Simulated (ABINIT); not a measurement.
## Cs2SnBr6 (Fm-3m): changed settings of a GW run in ABINIT

Aim: change inputs of a GW run on Cs2SnBr6 (Fm-3m) and see what moves.

Method: LDA and many-body steps on it, plane waves, in ABINIT 10.8.3.

This is a report of a sequence of runs, with most program output left out.

## Step 1: The structure

The structure is cubic, space group Fm-3m (No. 225). Conventional cell: a = 10.986 Å, b = 10.986 Å, c = 10.986 Å, α = 90.00°, β = 90.00°, γ = 90.00°. Cs has 12 Br at 3.89 Å nearest. Nearest to Sn lie 6 Br at 2.63 Å. Br has 1 Sn at 2.63 Å and 4 Cs at 3.89 Å nearest. Farther neighbours and most contacts between anions are not listed.

Coordinates:

```cif
data_structure
_symmetry_space_group_name_H-M 'P 1'
_symmetry_Int_Tables_number 1
_cell_length_a 7.7685
_cell_length_b 7.7685
_cell_length_c 7.7685
_cell_angle_alpha 60.000
_cell_angle_beta 60.000
_cell_angle_gamma 60.000
_cell_volume 331.51
loop_
_atom_site_label
_atom_site_type_symbol
_atom_site_fract_x
_atom_site_fract_y
_atom_site_fract_z
_atom_site_occupancy
Cs1 Cs 0.75000 0.75000 0.75000 1
Cs2 Cs 0.25000 0.25000 0.25000 1
Sn3 Sn 0.00000 0.00000 0.00000 1
Br4 Br 0.23935 0.23935 0.76065 1
Br5 Br 0.76065 0.76065 0.23935 1
Br6 Br 0.76065 0.23935 0.23935 1
Br7 Br 0.23935 0.76065 0.23935 1
Br8 Br 0.23935 0.76065 0.76065 1
Br9 Br 0.76065 0.23935 0.76065 1
```

The cell and positions are those that the Materials Project relaxed with its own functionals (PBE, PBE+U or r2SCAN), kept fixed. Spin-orbit coupling is left out unless a step names it.

## Step 2: Screening, 2×2×2 mesh, 287 bands, screening to 122.5 eV

This step: ABINIT 10.8.3; RPA screening on LDA, plane waves, norm-conserving pseudopotentials.

The RPA dielectric matrix is built and inverted for each q.

run.abi reads:

```
acell 3*1.0 Angstrom
rprim 
  0.000000000000 5.493141607300 5.493141607300
  5.493141607300 0.000000000000 5.493141607300
  5.493141607300 5.493141607300 0.000000000000
ntypat 3
znucl 55 50 35
natom 9
typat 1 1 2 3 3 3 3 3 3
xred 
  0.750000000000 0.750000000000 0.750000000000
  0.250000000000 0.250000000000 0.250000000000
  0.000000000000 0.000000000000 0.000000000000
  0.239351610000 0.239351610000 0.760648390000
  0.760648390000 0.760648390000 0.239351610000
  0.760648390000 0.239351610000 0.239351610000
  0.239351610000 0.760648390000 0.239351610000
  0.239351610000 0.760648390000 0.760648390000
  0.760648390000 0.239351610000 0.760648390000
pp_dirpath "pseudos"
pseudos "Cs.upf, Sn.upf, Br.upf"
ecut 32
ngkpt 2 2 2
nshiftk 1
shiftk 0 0 0
kptopt 1
chksymbreak 0
istwfk *1
occopt 1
irdwfk 1
optdriver 3
nband 287
ecuteps 4.5
inclvkb 2
awtr 1
symchi 1
indata_prefix "in"
outdata_prefix "out"
tmpdata_prefix "tmp"
```

Command:

```sh
OMP_NUM_THREADS=1 mpirun -n 8 abinit run.abi > log
```

It took 1.7 min on 8 MPI ranks of AMD EPYC 9R45, shared host; peak memory 8.5 GiB.

Numbers from this step:

| Item | Value |
| --- | --- |
| ε∞ with local fields, on this mesh, along the program's q direction | 3.919 |
| the same without local fields | 4.890 |
| plasma frequency | 17.54 eV |
| plane waves in the screening matrix | 965 |

Local fields lower ε∞ by 20 %. On a Γ-centred mesh this coarse the value itself is usually too large, while a short band sum pulls it down.

## Step 3: Base

The self-energy is evaluated for the states that the input lists, and the levels follow from it, in one-shot runs by the linearised quasiparticle equation.

This step: G0W0 on LDA, plane waves, norm-conserving pseudopotentials.

run.abi: that of step 2 with these lines changed.

```diff
@@ -30,8 +30,15 @@
 irdwfk 1
-optdriver 3
+optdriver 4
 nband 287
+gwcalctyp 0
+ecutsigx 32
+symsigma 1
+nkptgw 1
+kptgw 
+  0.0000000000 0.0000000000 0.0000000000
+bdgw 
+  35 39
 ecuteps 4.5
-inclvkb 2
-awtr 1
-symchi 1
+irdscr 1
+ppmodel 1
 indata_prefix "in"
```

It took 21 s on 8 MPI ranks; peak memory 5.9 GiB.

Numbers from this step:

```yaml
g0w0_gap_on_the_points_computed: 3.113 eV
starting_gap_on_the_mesh: 1.223 eV
k_of_the_valence_top: 0, 0, 0
k_of_the_conduction_bottom: 0, 0, 0
z_at_the_valence_top: 0.8
z_at_the_conduction_bottom: 0.816
least_direct_g0w0_gap_on_the_computed_points: 3.113 eV
```

The gap on the mesh goes from 1.22 eV to 3.11 eV, a correction of +1.89 eV.

## Step 4: Coulomb singularity

run.abi: that of step 3 with these lines changed.

```diff
@@ -43,2 +43,3 @@
 ppmodel 1
+gw_icutcoul 3
 indata_prefix "in"
```

Wall time 21 s (8 MPI ranks); peak memory 5.5 GiB; 2.8 min of CPU time.

This step gave:

| Quantity | Value |
| --- | --- |
| G0W0 gap on the points computed | 3.104 eV |
| starting gap on the mesh | 1.223 eV |
| k of the valence top | 0, 0, 0 |
| k of the conduction bottom | 0, 0, 0 |
| Z at the valence top | 0.8 |
| Z at the conduction bottom | 0.816 |
| least direct G0W0 gap on the computed points | 3.104 eV |

Against G0W0 in ABINIT (2×2×2 mesh, 287 bands, screening to 122.5 eV, Godby-Needs plasmon pole), the gap moves by −0.009 eV.

## Step 5: Side by side

Times are wall times on 8 MPI ranks of AMD EPYC 9R45, shared host, good to a factor of about two. A run's time includes the screening step that it read.

```csv
run,mesh,bands,screening cutoff (eV),DFT gap (eV),gap on the mesh (eV),direct (eV),ε∞ used,time
base,2×2×2,287,122.5,1.223,3.113,3.113,3.92,2.1 min
Coulomb singularity,2×2×2,287,122.5,1.223,3.104,3.104,3.92,2.1 min
```

## Step 6: Results

```yaml
base: 3.113 eV
coulomb_singularity: 3.104 eV
known_limits: not at the basis limit; exchange with frozen shells missing; no spin-orbit coupling; coarse k mesh
```

Coulomb singularity: −0.009 eV against base (keys changed: gw_icutcoul). Bands and cutoff are finite, so the gap is not at the basis limit. The miss can reach some tenths of an eV and take either sign; the mesh is an error of its own. In the G0W0 runs levels were corrected at 1 k point alone, so a gap called «on the mesh» is the least over those, and an edge elsewhere would be missed. The 2×2×2 mesh is coarse for this cell, which bears on the long-range parts of exchange and screening. The norm-conserving file of at least one element keeps a d shell over frozen s and p shells of the same row. Exchange with those shells is missing from the self-energy, an error of 0.3 to 0.9 eV in cases checked, whose sign depends on which edge lies on those atoms. The many-body steps are scalar-relativistic: spin-orbit coupling is not in them.

[Paths, hosts, dates, memory and timing lines, banners, echoed tables and standing remarks are left out of the program output.]

[Logs are printed without paths, hosts, clocks, repeated set-up lines and the standing remarks that a program may print on its own settings, such as how far it seeks lower states.]

[Runs of the session that timed out or met a known fault of the program may be left out.]

[Hosts, paths, dates, database ids (printed as entryN), source tags and the programs' standing remarks are cut or masked in the printed files.]

[G0W0 gaps are taken among the corrected bands and points alone; a level outside them can change the order at an edge.]

[Where the unnamed code stands beside ABINIT at settings called matched, ABINIT's density can come from a denser mesh and the files from another edition; pairs whose starting gaps differed by over 0.03 eV were left out, so agreement reads better than it is.]
